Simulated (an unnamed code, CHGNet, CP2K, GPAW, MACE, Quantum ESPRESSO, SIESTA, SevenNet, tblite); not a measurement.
# CP2K on MgAl2C2 (P-3m1) (90 atoms): settings against a plane-wave reference, part 2 of 2

Wanted: CP2K inputs and outputs for MgAl2C2 (P-3m1) (90 atoms), checked against a plane-wave reference.

Program: CP2K 2026.2; the method stands at each step. Banners, paths, timers and routine set-up lines are dropped from the logs unmarked, and long logs keep their key lines alone; longer cuts are marked.

So far. Step 2 (PBE, DZVP-UZH, 1200/50 Ry, diagonalisation): Forces lie 15 % from the reference's.

### 3. PBE, DZVP-UZH, 600/50 Ry, diagonalisation

Method: Kohn-Sham DFT, PBE, GTH-PBE pseudopotentials, Gaussian and plane waves, DZVP-MOLOPT (UZH set), diagonalisation.

input.inp reads:

```
&GLOBAL
  PROJECT cell
  RUN_TYPE ENERGY_FORCE
  PRINT_LEVEL LOW
&END GLOBAL
&FORCE_EVAL
  METHOD QS
  STRESS_TENSOR ANALYTICAL
  &DFT
    BASIS_SET_FILE_NAME BASIS_MOLOPT_UZH
    POTENTIAL_FILE_NAME POTENTIAL_UZH
    &MGRID
      CUTOFF 600
      REL_CUTOFF 50
      NGRIDS 5
    &END MGRID
    &QS
      EPS_DEFAULT 1.0E-12
    &END QS
    &SCF
      SCF_GUESS ATOMIC
      EPS_SCF 1.0E-06
      MAX_SCF 200
      ADDED_MOS 44
      &DIAGONALIZATION
        ALGORITHM STANDARD
      &END DIAGONALIZATION
      &SMEAR ON
        METHOD FERMI_DIRAC
        ELECTRONIC_TEMPERATURE [K] 580
      &END SMEAR
      &MIXING
        METHOD BROYDEN_MIXING
        ALPHA 0.15
        NBROYDEN 8
      &END MIXING
      &PRINT
        &RESTART OFF
        &END RESTART
      &END PRINT
    &END SCF
    &XC
      &XC_FUNCTIONAL PBE
      &END XC_FUNCTIONAL
    &END XC
    &PRINT
      &MULLIKEN ON
      &END MULLIKEN
      &HIRSHFELD ON
        SHAPE_FUNCTION DENSITY
      &END HIRSHFELD
      &MO ON
        EIGENVALUES T
        OCCUPATION_NUMBERS T
        MO_INDEX_RANGE 205 228
        &EACH
          QS_SCF 0
        &END EACH
        ADD_LAST NUMERIC
      &END MO
    &END PRINT
  &END DFT
  &SUBSYS
    &CELL
      A 10.13100 0.00000 0.00000
      B -5.06550 8.77370 0.00000
      C 0.00000 0.00000 11.63400
    &END CELL
    &TOPOLOGY
      COORD_FILE_NAME structure.xyz
      COORD_FILE_FORMAT XYZ
    &END TOPOLOGY
    &KIND Mg
      BASIS_SET DZVP-MOLOPT-PBE-GTH-q10
      POTENTIAL GTH-PBE-q10
    &END KIND
    &KIND Al
      BASIS_SET DZVP-MOLOPT-PBE-GTH-q3
      POTENTIAL GTH-PBE-q3
    &END KIND
    &KIND C
      BASIS_SET DZVP-MOLOPT-PBE-GTH-q4
      POTENTIAL GTH-PBE-q4
    &END KIND
  &END SUBSYS
  &PRINT
    &FORCES ON
    &END FORCES
    &STRESS_TENSOR ON
    &END STRESS_TENSOR
  &END PRINT
&END FORCE_EVAL
```

structure.xyz reads:

```xyz
90

Mg -5.02766 8.73115 0.01384
Al 0.05896 1.92513 2.14799
Al 1.75352 1.01994 3.69368
C -0.00957 1.89766 4.36054
C 1.61144 1.02266 1.47833
Mg 10.06540 0.05273 5.76779
Al -0.05886 1.97584 7.98372
Al 1.65844 1.00459 9.41796
C 0.00426 1.93267 10.19697
C 1.72723 0.86842 7.37526
Mg 8.44819 2.91313 11.59526
Al -1.65662 4.84256 2.06294
Al -0.01459 3.84499 3.62062
C -1.60637 4.83168 4.32494
C -0.02811 3.85385 1.54907
Mg -1.62066 2.93200 5.86621
Al -1.60546 4.88116 7.99500
Al 0.03070 3.75795 9.42447
C -1.69289 4.95275 9.97569
C -0.02011 3.88052 7.33652
[... 66 atom lines left out ...]
Al 3.37621 7.82711 8.03607
Al 5.05233 6.85437 9.47252
C 3.44667 7.85457 10.00466
C 5.10192 6.85533 7.34745
```

Launch:

```bash
$ OMP_NUM_THREADS=1 mpirun -np 4 cp2k.psmp -i input.inp > output.txt
```

Numbers of over 12 decimals in the logs are rounded to 6 here.

Output:

```text
CP2K| version string:                                       CP2K version 2026.2
 CP2K| Input file name                                                 input.inp
 GLOBAL| Basis set file name                                    BASIS_MOLOPT_UZH
 GLOBAL| Potential file name                                       POTENTIAL_UZH
 GLOBAL| Run type                                                   ENERGY_FORCE
 GLOBAL| Total number of message passing processes                             4
 GLOBAL| Number of threads for this process                                    1
 TOTAL NUMBERS AND MAXIMUM NUMBERS
  Total number of            - Atomic kinds:                                   3
                             - Atoms:                                         90
[... lines left out ...]
                        Smear method:                                FERMI_DIRAC
[... lines left out ...]
 Number of electrons:                                                        432
[... lines left out ...]
  Step     Update method    Convergence         Total energy    Change
[... lines left out ...]
  *** SCF run converged in    17 steps ***
[... lines left out ...]
  Fermi energy:                                                 0.312610
  Total energy:                                             -1418.709475
  Total energy (extrapolated to T->0):                      -1418.709475
[... lines left out ...]
 MO| E(Fermi):            0.312610 a.u.          8.506546 eV
[... lines left out ...]
 !-----------------------------------------------------------------------------!
 !-----------------------------------------------------------------------------!
                           Hirshfeld Charges
  #Atom  Element  Kind  Ref Charge     Population                    Net charge
      1       Mg     1      10.000          9.616                         0.384
      2       Al     2       3.000          2.808                         0.192
      3       Al     2       3.000          2.825                         0.175
[...]
89       C      3       4.000          4.386                        -0.386
     90       C      3       4.000          4.380                        -0.380
  Total Charge                                                           -0.000
 !-----------------------------------------------------------------------------!
 ENERGY| Total FORCE_EVAL ( QS ) energy [hartree]          -1418.709493
 FORCES| Atomic forces [hartree/bohr]
 FORCES|   Atom     x               y               z               |f|
 FORCES|      1 -1.20496670E-02  3.43341682E-03 -2.67727301E-02   2.95594638E-02
 FORCES|      2 -3.23139317E-02 -8.03299633E-03 -3.77150661E-02   5.03104902E-02
 FORCES|      3 -2.39623576E-02 -4.52783475E-03  6.10972288E-02   6.57842476E-02
[...]
FORCES|     89 -2.54971987E-02 -3.46705752E-03 -1.09355922E-02   2.79591632E-02
 FORCES|     90 -9.37023152E-03 -4.08685434E-03  3.63404442E-02   3.77509139E-02
 FORCES| Sum     2.89442481E-02 -9.99606809E-03  8.84518966E-02
 FORCES| Total atomic force                                       9.36025047E-02
 STRESS| Analytical stress tensor [bar]
 STRESS|                        x                   y                   z
 STRESS|      x        5.32266722448E+04  -3.01134695897E+03  -2.50691578217E+03
 STRESS|      y       -3.01134695897E+03   5.54288868725E+04   2.25405265951E+03
 STRESS|      z       -2.50691578217E+03   2.25405265951E+03   5.71354602535E+03
 STRESS| 1/3 Trace                                             3.81230350476E+04
```

Compared with the plane-wave run:

- r.m.s. force component: 1.446 eV/Å
- r.m.s. difference of force components: 367.9 meV/Å
- longest difference of force vectors: 2191 meV/Å
- force difference over r.m.s. force: 26.36 %
- slope of forces against the reference's: 1.002
- correlation of force components: 0.9672
- gap (highest filled to lowest empty level): 1.763 eV
- gap difference: -0.0518 eV
- pressure: 3.812 GPa
- pressure difference: 0.1566 GPa
- energy less the same-level run's: -14.53 meV/atom
- r.m.s. force difference from the same-level run: 386.3 meV/Å

This is a coarse setting, run to see what it loses.

Against the first run (15 %), the force difference from the reference is 26 %: the grid matters here.

The difference per atom is largest on Mg (1.2 eV/Å on average, against 0.29 on C). The forces add up to 4.8 eV/Å instead of zero, usually a sign of too coarse a grid.

### 4. All runs compared

Differences are against the plane-wave reference, forces as r.m.s. over components; share is that over the reference's r.m.s. force, slope the least-squares factor from reference forces to these. Total energies of different programs have different zeros and aren't compared.

| run | Δ force, r.m.s. (meV/Å) | share (%) | slope | Δ pressure (GPa) | Δ gap (eV) | cores |
| --- | --- | --- | --- | --- | --- | --- |
| reference | - | - | - | - | - | 2 |
| CP2K PBE, DZVP-UZH, 1200/50 Ry, diagonalisation | 203 | 14.6 | 1.002 | 0.103 | -0.0415 | 2 |
| CP2K PBE, DZVP-UZH, 600/50 Ry, diagonalisation (coarse) | 368 | 26.4 | 1.002 | 0.157 | -0.0518 | 4 |

Rows marked coarse were listed beforehand as settings not expected to be converged; some can still land near the reference.

Within one program, basis, potentials and functional, energies share a zero. Each run against its twin at the usual cutoff or grid and solver:

| run | twin | Δ energy (meV/atom) | Δ force, r.m.s. (meV/Å) |
| --- | --- | --- | --- |
| CP2K PBE, DZVP-UZH, 600/50 Ry, diagonalisation | DZVP-UZH, 1200/50 Ry, diagonalisation | -14.5 | 386 |

### 5. Summary of results

| Quantity | Value |
| --- | --- |
| nearest in forces | CP2K PBE, DZVP-UZH, 1200/50 Ry, diagonalisation, 15 % |

What this shows: The PBE run in local orbitals, coarse settings apart, differs by 15 % (CP2K PBE, DZVP-UZH, 1200/50 Ry, diagonalisation); basis, grid and potentials can all enter. Runs with settings chosen to be coarse differ by 26 % (CP2K PBE, DZVP-UZH, 600/50 Ry, diagonalisation), their programs' other errors included. At the same functional, gaps differ from the reference's 1.81 eV by between -0.05 and -0.04 eV. These are spacings on the run's k-points, which needn't hold the band edges. The potentials hold different valence shells: 288 electrons in the reference, 432 in CP2K with DZVP-UZH; this bears on differences. The reference's pressure holds the uncorrected Pulay stress of its 45 Ry basis, so small pressure differences, and their order, may be the reference's own error. The reference's stress is far from hydrostatic: its diagonal is 5.6, 6.0, -0.6 GPa, compression counted positive. The published positions, changed by the recipe (random displacements or longer bonds to H), lie far from the minimum at this level of theory. The reference's pressure of 3.7 GPa belongs to a cell and atoms that aren't relaxed at this level. The electronic-structure runs sample only Γ, in a cell whose shortest periodic width is 9 Å.

[Also dropped from logs without a mark: logging warnings of Python, and SIESTA's first energy breakdown and zero terms.]

[Logs are printed without paths, hosts, clocks, repeated set-up lines and the standing remarks that a program may print on its own settings, such as how far it seeks lower states.]

[Hosts, paths, dates, database ids (printed as entryN), source tags and the programs' standing remarks are cut or masked in the printed files.]

[This study's Quantum ESPRESSO runs used version 7.5.]
